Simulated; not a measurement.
# Band gap of InP (F-43m) from density functionals to GW, part 2 of 2

What gap does each level of theory give for InP (F-43m), and in what time?

Density functionals, hybrids and G0W0, plane waves, PAW. Known limits of the many-body steps: finite bands, screening cutoff and k mesh; no spin-orbit coupling in G0W0; d shells not analysed; large ε∞ on the G0W0 mesh.

So far. Step 6 (HSE06 on the 4×4×4 mesh): Over mesh and listed points the gap is 1.509 eV, direct, at k = Γ. HSE06 against PBE: 1.509 − 0.692 = +0.817 eV. The runs also differ in mesh (8×8×8 and 4×4×4), so how much of this comes from the functional alone is not known. Step 7 (PBE0 on the 4×4×4 mesh): Over mesh and listed points the gap is 2.173 eV, direct, at k = Γ. PBE0 against HSE06: 2.173 − 1.509 = +0.664 eV, with the same mesh, files and cutoff, and both edges at the same k points.

In doubt: masses and optical values from hybrid runs of this build are listed as unsure (steps 10, 11), which bears on the screening that GW takes from such a start.

## 8. DDH-PBE0 on the 4×4×4 mesh

The input asks for a share of exact exchange of one over the crystal's ε∞, which the program works out first.

This step: DFT, dielectric-dependent PBE0 (fraction 1/eps_inf of PBE), plane waves, PAW; PAW set soft_1.

input.yaml reads:

```yaml
crystal:
  lattice:
    - [0.0, 2.93435, 2.93435]
    - [2.93435, 0.0, 2.93435]
    - [2.93435, 2.93435, 0.0]
  atoms:
    - { symbol: In, position: [0.0, 0.0, 0.0] }
    - { symbol: P, position: [0.25, 0.25, 0.25] }
  host: atoms
kpoints:
  mp_grid: { grid: [4, 4, 4] }
  band_path:
    path:
      - [0.0, 0.0, 0.0]
      - [-0.5, -0.5, 0.0]
      - [-0.375, -0.375, 0.25]
      - [-0.375, 0.0, 0.375]
      - [0.0, 0.0, 0.5]
      - [-0.5, -0.25, 0.25]
    npoints: 1
hamiltonian:
  xc:
    exchange: pbe
    correlation: pbe
    exx: { coeff: inverse_dielectric }
  pseudopotentials: { kind: paw, paw: { folder: soft_1 } }
scf:
  occupations: { method: fixed }
  n_extra_bands: 4
output:
  eigenvalues: true
```

Launch:

```console
dft run input.yaml --threads 3 --pin off --max-ram 92160MiB --backend cuda --events-out ev --progress --plain --runs-dir out --devices 1 --max-vram 13GiB
```

Numbers of over 12 decimals in the logs are rounded to 6 here.

The log of the run:

```text
[...]
the fraction of exact exchange is that of a crystal of In1P1
GPUs: using 1 of 1 available (devices: 1).
[...]
a weight of exact exchange comes from the crystal, and the text's number only plans the run
Solving k-mesh 4×4×4 for the fraction of exact exchange
[...]
Internal energy: -6355.396752 eV  (E = F + TS)
E sigma→0 (E₀):  -6355.396752 eV
Fermi energy:    6.740521 eV
[...]
--- Band table (eV; the first three rows and the last of 8) ---
  k-point 0: bands = [... 5 lower, -5.2290, 6.7405, 6.7405, 6.7405, 7.9474, 11.3581, 11.3581, 11.3581]
  k-point 1: bands = [... 5 lower, -4.5349, 3.1908, 6.1649, 6.1649, 9.0414, 12.0785, 12.0785, 12.6344]
  k-point 2: bands = [... 5 lower, -3.4579, 0.7939, 5.7306, 5.7306, 8.7370, 12.0887, 12.0887, 14.4232]
  k-point 7: bands = [... 5 lower, -2.7038, 0.9404, 3.6790, 3.7320, 11.5443, 11.7260, 12.8760, 13.4904]
[key lines of the parts left out:]
Free energy (F): -6355.396752 eV
```

Run time: 16 s. Hardware: 1 × NVIDIA H100 80GB HBM3 (shared by 6 runs) with 3 threads of AMD EPYC 7R13 (Zen 3), shared host; peak memory 1.1 GiB; 16 s of CPU time.

Numbers from this step:

- gap: 1.207 eV
- valence top at: Γ
- conduction bottom at: Γ
- least direct gap: 1.207 eV
- exact-exchange fraction: 0.09114

Over mesh and listed points the gap is 1.207 eV, direct, at k = Γ. DDH-PBE0 against PBE0: 1.207 − 2.173 = −0.966 eV, with the same mesh, files and cutoff, and both edges at the same k points.

## 9. G0W0@PBE, 4×4×4 mesh, 324 empty bands, screening to 200 eV, PAW set soft_1 files

G0W0 replaces the xc potential by a self-energy built once from the orbitals of the start. Levels are corrected in the window of bands that the input names, at points of the mesh.

This step: G0W0 on PBE, plane waves, PAW; PAW set soft_1.

input.yaml reads:

```yaml
crystal:
  lattice:
    - [0.0, 2.93435, 2.93435]
    - [2.93435, 0.0, 2.93435]
    - [2.93435, 2.93435, 0.0]
  atoms:
    - { symbol: In, position: [0.0, 0.0, 0.0] }
    - { symbol: P, position: [0.25, 0.25, 0.25] }
kpoints:
  mp_grid: { grid: [4, 4, 4] }
hamiltonian:
  xc: pbe
  pseudopotentials: { kind: paw, paw: { folder: soft_1 } }
scf:
  occupations: { method: fixed }
gw:
  n_empty_bands: 324
  ecut_chi: 200.0
  qp_bands: [v2, c2]
  qp_kpoints: band_edges
  screening: { model: contour_deformation }
```

The log of the run:

```text
GPUs: using 1 of 1 available (devices: 1).
[...]
GPU FFT provider: cuFFT
GPU libraries: cuBLAS 13.8.2, cuFFT 12.4.0, cuSOLVER 12.3.4
Crystal: 2 atoms, lattice volume = 50.532 Å³
Basis set: ecut = 420 eV, 965 PW (Γ)
Bands: 13, of which v1, the nominal top of the filled ones, is band 9 counted from 1 (8 counted from 0)
Symmetry: 24 space group operations
[...]
k-points: 8 of 64 (time reversal used)
[...]
1    11     11.7822    -7.0653    -4.7184   -11.7924  0.7390    11.7909    11.7909  root
[...]
7     8      4.0771   -15.3071     2.3379   -12.3513  0.6997     3.4294     3.4592  root
     7     9      4.1163   -14.6256     2.2035   -11.8208  0.7027     3.4835     3.5149  root
     7    10     11.2988    -6.9539    -4.4031   -11.2150  0.7404    11.1575    11.1567  root
     7    11     11.3753    -9.0184    -5.0957   -14.1990  0.7164    11.4605    11.4602  root
[key lines of the parts left out:]
SCF converged after 7 iterations
Free energy (F): -6353.944518 eV
Fermi energy:    7.024351 eV
```

Wall time 15 s (1 × NVIDIA H100 80GB HBM3 (shared by 6 runs) with 3 threads); peak memory 1.2 GiB; 18 s of CPU time.

Numbers from this step:

| Property | Result |
| --- | --- |
| bands summed | 333 |
| RPA ε∞ on this mesh (eigenvalues) | 47.15, 47.15, 47.15 |
| plane waves in the screening matrix | 331 |
| G0W0 gap over the corrected points | 1.140 eV |
| k of the valence top | 0, 0, 0 |
| k of the conduction bottom | 0, 0, 0 |
| starting gap on the mesh | 0.6788 eV |
| Z at the valence top | 0.7325 |
| Z at the conduction bottom | 0.7526 |
| least direct G0W0 gap over the corrected points | 1.140 eV |

Over 6 of 8 irreducible mesh points the G0W0 gap is 1.140 eV, direct, at k = Γ. The PBE gap of this run on the mesh is 0.679 eV. The two states that bound the G0W0 gap lie that far apart at the start, so the correction of the gap is 1.140 − 0.679 = +0.461 eV.

## 10. G0W0@HSE06, 4×4×4 mesh, 150 empty bands, screening to 120 eV, PAW set soft_1 files

This step: G0W0 on HSE06, plane waves, PAW; PAW set soft_1.

Edit input.yaml of step 9 so:

```diff
@@ -11,3 +11,3 @@
 hamiltonian:
-  xc: pbe
+  xc: hse06
   pseudopotentials: { kind: paw, paw: { folder: soft_1 } }
@@ -16,4 +16,4 @@
 gw:
-  n_empty_bands: 324
-  ecut_chi: 200.0
+  n_empty_bands: 150
+  ecut_chi: 120
   qp_bands: [v2, c2]
```

The log of the run:

```text
GPUs: using 1 of 1 available (devices: 1).
[...]
GPU FFT provider: cuFFT
GPU libraries: cuBLAS 13.8.2, cuFFT 12.4.0, cuSOLVER 12.3.4
Crystal: 2 atoms, lattice volume = 50.532 Å³
Basis set: ecut = 420 eV, 965 PW (Γ)
Bands: 13, of which v1, the nominal top of the filled ones, is band 9 counted from 1 (8 counted from 0)
Symmetry: 24 space group operations
[...]
k-points: 8 of 64 (time reversal used)
[...]
1    10      9.1673    -8.4794    -3.9829   -12.3879  0.7890     9.0929     9.0928  root
     1    11     12.2399    -6.8757    -4.3687   -11.1496  0.7742    12.1454    12.1451  root
[...]
6     8      4.0564   -15.5883     2.0008   -13.4139  0.7536     3.8821     3.8828  root
     6     9      4.0564   -15.5883     2.0008   -13.4139  0.7536     3.8821     3.8828  root
     6    10      8.9580    -6.1843    -3.6684    -9.6573  0.8002     8.7632     8.7625  root
     6    11      9.5836    -7.3992    -3.9027   -11.1958  0.7921     9.4777     9.4775  root
[key lines of the parts left out:]
Free energy (F): -6358.484187 eV
Fermi energy:    6.580454 eV
```

Elapsed: 16 s, on 1 × NVIDIA H100 80GB HBM3 (shared by 6 runs) with 3 threads; peak memory 1.1 GiB.

Numbers from this step:

* bands summed: 159
* RPA ε∞ on this mesh (eigenvalues): 13.67, 13.67, 13.67
* plane waves in the screening matrix: 169
* G0W0 gap over the corrected points: 1.604 eV
* k of the valence top: 0, 0, 0
* k of the conduction bottom: 0, 0, 0
* starting gap on the mesh: 1.509 eV
* Z at the valence top: 0.7716
* Z at the conduction bottom: 0.7896
* least direct G0W0 gap over the corrected points: 1.604 eV

Over 5 of 8 irreducible mesh points the G0W0 gap is 1.604 eV, direct, at k = Γ. The HSE06 gap of this run on the mesh is 1.509 eV. The two states that bound the G0W0 gap lie that far apart at the start, so the correction of the gap is 1.604 − 1.509 = +0.095 eV. G0W0@HSE06 against G0W0@PBE with 159 bands (a further run, in the table below): 1.604 − 1.178 = +0.426 eV, with the same mesh, files and cutoffs, and both edges at the same k points.

## 11. G0W0@PBE0, 4×4×4 mesh, 150 empty bands, screening to 120 eV, PAW set soft_1 files

This step: G0W0 on PBE0, plane waves, PAW; PAW set soft_1.

Edit input.yaml of step 10 so:

```diff
@@ -11,3 +11,3 @@
 hamiltonian:
-  xc: hse06
+  xc: pbe0
   pseudopotentials: { kind: paw, paw: { folder: soft_1 } }
```

The log of the run:

```text
GPUs: using 1 of 1 available (devices: 1).
[...]
GPU FFT provider: cuFFT
GPU libraries: cuBLAS 13.8.2, cuFFT 12.4.0, cuSOLVER 12.3.4
Crystal: 2 atoms, lattice volume = 50.532 Å³
Basis set: ecut = 420 eV, 965 PW (Γ)
Bands: 13, of which v1, the nominal top of the filled ones, is band 9 counted from 1 (8 counted from 0)
Symmetry: 24 space group operations
[...]
k-points: 8 of 64 (time reversal used)
[...]
1    10      9.4950    -8.4644    -3.8929   -12.0540  0.8063     9.1927     9.1917  root
     1    11     12.5974    -6.8671    -4.2403   -10.7842  0.7945    12.2757    12.2741  root
[...]
6     8      3.6634   -15.5927     1.8766   -13.8057  0.7748     3.7529     3.7530  root
     6     9      3.6634   -15.5927     1.8766   -13.8057  0.7748     3.7529     3.7530  root
     6    10      9.2758    -6.1755    -3.5752    -9.3307  0.8169     8.8576     8.8557  root
     6    11      9.9198    -7.3725    -3.8049   -10.8334  0.8096     9.5771     9.5758  root
[key lines of the parts left out:]
Free energy (F): -6357.966638 eV
Fermi energy:    6.227334 eV
```

It took 26 s on 1 × NVIDIA H100 80GB HBM3 (shared by 6 runs) with 3 threads; peak memory 1.1 GiB; 15 s of CPU time.

This step gave:

```
bands summed                                    : 159
RPA ε∞ on this mesh (eigenvalues)               : 10.43, 10.43, 10.43
plane waves in the screening matrix             : 169
G0W0 gap over the corrected points              : 1.787 eV
k of the valence top                            : 0, 0, 0
k of the conduction bottom                      : 0, 0, 0
starting gap on the mesh                        : 2.173 eV
Z at the valence top                            : 0.7899
Z at the conduction bottom                      : 0.8065
least direct G0W0 gap over the corrected points : 1.787 eV
```

Over 5 of 8 irreducible mesh points the G0W0 gap is 1.787 eV, direct, at k = Γ. The PBE0 gap of this run on the mesh is 2.173 eV. The two states that bound the G0W0 gap lie that far apart at the start, so the correction of the gap is 1.787 − 2.173 = −0.386 eV. G0W0@PBE0 against G0W0@HSE06 with 159 bands: 1.787 − 1.604 = +0.183 eV, with the same mesh, files and cutoffs, and both edges at the same k points. The program's warnings for this run: coarse exchange mesh.

## 12. All levels together

Each gap is the least one over the points named; times are wall times on shared hosts, not benchmarks. A G0W0 time includes the run's own self-consistent start. Runs with listed points see these and the mesh alone, so an edge that moves elsewhere is missed. Rows marked * are further runs, not shown as steps, whose inputs differ from the G0W0 step on the same start in the columns given; solver thresholds can differ too.

```csv
level,mesh,"files, cutoff","bands summed, screening",points,gap (eV),valence top,conduction bottom,least direct gap (eV),time
LDA,8×8×8,"soft_1 PAW, 420 eV",-,mesh and listed points,0.458,Γ,Γ,0.458,5.5 s
PBE,8×8×8,"soft_1 PAW, 420 eV",-,mesh and path,0.692,Γ,Γ,0.692,6.4 s
PBE+SOC,8×8×8,"soft_1 PAW, 420 eV",-,mesh and listed points,0.664,Γ,Γ,0.664,7.7 s
r2SCAN,8×8×8,"soft_1 PAW, 500 eV",-,mesh and listed points,1.138,Γ,Γ,1.138,7.5 s
HSE06,4×4×4,"soft_1 PAW, 420 eV",-,mesh and listed points,1.509,Γ,Γ,1.509,12 s
PBE0,4×4×4,"soft_1 PAW, 420 eV",-,mesh and listed points,2.173,Γ,Γ,2.173,13 s
DDH-PBE0,4×4×4,"soft_1 PAW, 420 eV",-,mesh and listed points,1.207,Γ,Γ,1.207,16 s
G0W0@PBE*,4×4×4,"soft_1 PAW, 420 eV","62, 60 eV",6 of 8 irreducible mesh points,1.168,Γ,Γ,1.168,6.9 s
G0W0@PBE*,4×4×4,"soft_1 PAW, 420 eV","159, 120 eV",6 of 8 irreducible mesh points,1.178,Γ,Γ,1.178,14 s
G0W0@PBE,4×4×4,"soft_1 PAW, 420 eV","333, 200 eV",6 of 8 irreducible mesh points,1.140,Γ,Γ,1.140,15 s
G0W0@HSE06,4×4×4,"soft_1 PAW, 420 eV","159, 120 eV",5 of 8 irreducible mesh points,1.604,Γ,Γ,1.604,16 s
G0W0@PBE0,4×4×4,"soft_1 PAW, 420 eV","159, 120 eV",5 of 8 irreducible mesh points,1.787,Γ,Γ,1.787,26 s
```

## 13. Outcome

| Item | Value |
| --- | --- |
| LDA, over mesh and listed points | 0.458 eV |
| PBE, over mesh and path | 0.692 eV |
| PBE+SOC, over mesh and listed points | 0.664 eV |
| r2SCAN, over mesh and listed points | 1.138 eV |
| HSE06, over mesh and listed points | 1.509 eV |
| PBE0, over mesh and listed points | 2.173 eV |
| DDH-PBE0, over mesh and listed points | 1.207 eV |
| G0W0@PBE (333 bands, 4×4×4), over 6 of 8 irreducible mesh points | 1.140 eV |
| G0W0@HSE06, over 5 of 8 irreducible mesh points | 1.604 eV |
| G0W0@PBE0, over 5 of 8 irreducible mesh points | 1.787 eV |
| known limits | finite bands, screening cutoff and k mesh; no spin-orbit coupling in G0W0; d shells not analysed; large ε∞ on the G0W0 mesh |

In words: The rows run from 0.458 eV (LDA) to 2.173 eV (PBE0). They differ in mesh, plane-wave cutoff, bands and screening cutoff of G0W0 and the points over which the gap was sought as well as in level, so only pairs that share these are like for like. PBE against LDA: 0.692 − 0.458 = +0.234 eV, with the same mesh, files and cutoff, and both edges at the same k points. PBE+SOC against PBE: 0.664 − 0.692 = −0.028 eV, with the same mesh, set of files (read in its fully relativistic form for the spin-orbit run) and cutoff, and both edges at the same k points. The spin-orbit run sees mesh and listed points alone, so its gap is an upper bound: the coupling can move an edge off these points, the more so as this crystal has no centre of inversion, and the change over the zone, its sign included where it is small, is not known. PBE0 against HSE06: 2.173 − 1.509 = +0.664 eV, with the same mesh, files and cutoff, and both edges at the same k points. DDH-PBE0 against PBE0: 1.207 − 2.173 = −0.966 eV, with the same mesh, files and cutoff, and both edges at the same k points. G0W0@HSE06 against G0W0@PBE with 159 bands: 1.604 − 1.178 = +0.426 eV, with the same mesh, files and cutoffs, and both edges at the same k points. G0W0@PBE0 against G0W0@HSE06 with 159 bands: 1.787 − 1.604 = +0.183 eV, with the same mesh, files and cutoffs, and both edges at the same k points. The dielectric-dependent hybrid took 0.091 of exact exchange, against 0.25 in PBE0. G0W0@PBE (333 bands, 4×4×4) moves the gap of its own start on the mesh by 1.140 − 0.679 = +0.461 eV, between the same two levels. Both edges that PBE shows over mesh and path lie at k points where levels were corrected. Levels at other points were not corrected, so a lower G0W0 gap elsewhere in the zone is not ruled out. G0W0@HSE06 moves the gap of its own start on the mesh by 1.604 − 1.509 = +0.095 eV, between the same two levels. Both edges that HSE06 shows over mesh and listed points lie at k points where levels were corrected. Levels at other points were not corrected, so a lower G0W0 gap elsewhere in the zone is not ruled out. G0W0@PBE0 moves the gap of its own start on the mesh by 1.787 − 2.173 = −0.386 eV, between the same two levels. Both edges that PBE0 shows over mesh and listed points lie at k points where levels were corrected. Levels at other points were not corrected, so a lower G0W0 gap elsewhere in the zone is not ruled out. What spin-orbit coupling does to the G0W0 levels was not computed, so no sum with the G0W0 gap is formed. For G0W0@PBE: from 62 bands and 60 eV to 333 bands and 200 eV the gap moves by 1.140 − 1.168 = −0.028 eV (rung by rung 1.168, 1.178, 1.140 eV); bands and screening cutoff rise together, so their parts are not told apart. The gap turns back along the series (1.168, 1.178, 1.140 eV), so no line is drawn and the limit is not known. The other G0W0 rows are shown at one basis each (159 bands), so their distance from the limit is not known here. For G0W0@PBE0: the program's warnings for this run: coarse exchange mesh. The G0W0 runs are scalar-relativistic. One-shot GW is known to converge slowly in bands for compounds with shallow d shells. The cell holds In; the filling of the d shell and its place against the gap were not analysed here. The largest eigenvalue of the RPA ε∞ is large: 47 in G0W0@PBE (4×4×4, 333 bands), 47 in G0W0@PBE (4×4×4, 62 bands) and 47 in G0W0@PBE (4×4×4, 159 bands). A perturbation-theory run of this series on PBE, not shown as a step (6×6×6 (response on 512 points) mesh, soft_1 PAW), gives 11.0, so a mesh with so large a value overstates the long-range screening, which bears on the G0W0 gap by an amount not known here. No pair of G0W0 runs that differ in the mesh alone is shown (4×4×4 is a supercell whose nearest images lie 17 Å apart), so the error from the mesh is not known here. G0W0@PBE runs of this series with other atomic data on the same mesh, not shown as steps, give 1.151 eV (hard PAW, 710 eV, 163 bands, screening to 120 eV; the table's row with the same empty bands and screening cutoff has 1.178 eV); where bands and cutoffs differ too, the part of the files is not isolated.

[Paths, hosts, dates, memory and timing lines, banners, echoed tables and standing remarks are left out of the program output.]

[Logs are printed without paths, hosts, clocks, repeated set-up lines and the standing remarks that a program may print on its own settings, such as how far it seeks lower states.]

[Runs of the session that timed out or met a known fault of the program may be left out.]

[Cells called generated may have been cut or substituted from an entry of the Crystallography Open Database or the Materials Project.]

[Hosts, paths, dates, database ids (printed as entryN), source tags and the programs' standing remarks are cut or masked in the printed files.]

[Where an RPA ε∞ is given, it is that of the G0W0 mesh and is not shown converged in it. Names of k-points follow the symmetry that the program found, which can be lower than the space group named. Band edges on a path are those of the sampled points; other points can move an edge, and change direct to indirect where valleys lie close.]

[Hybrid gaps are those of their k-mesh and are not shown converged in it.]
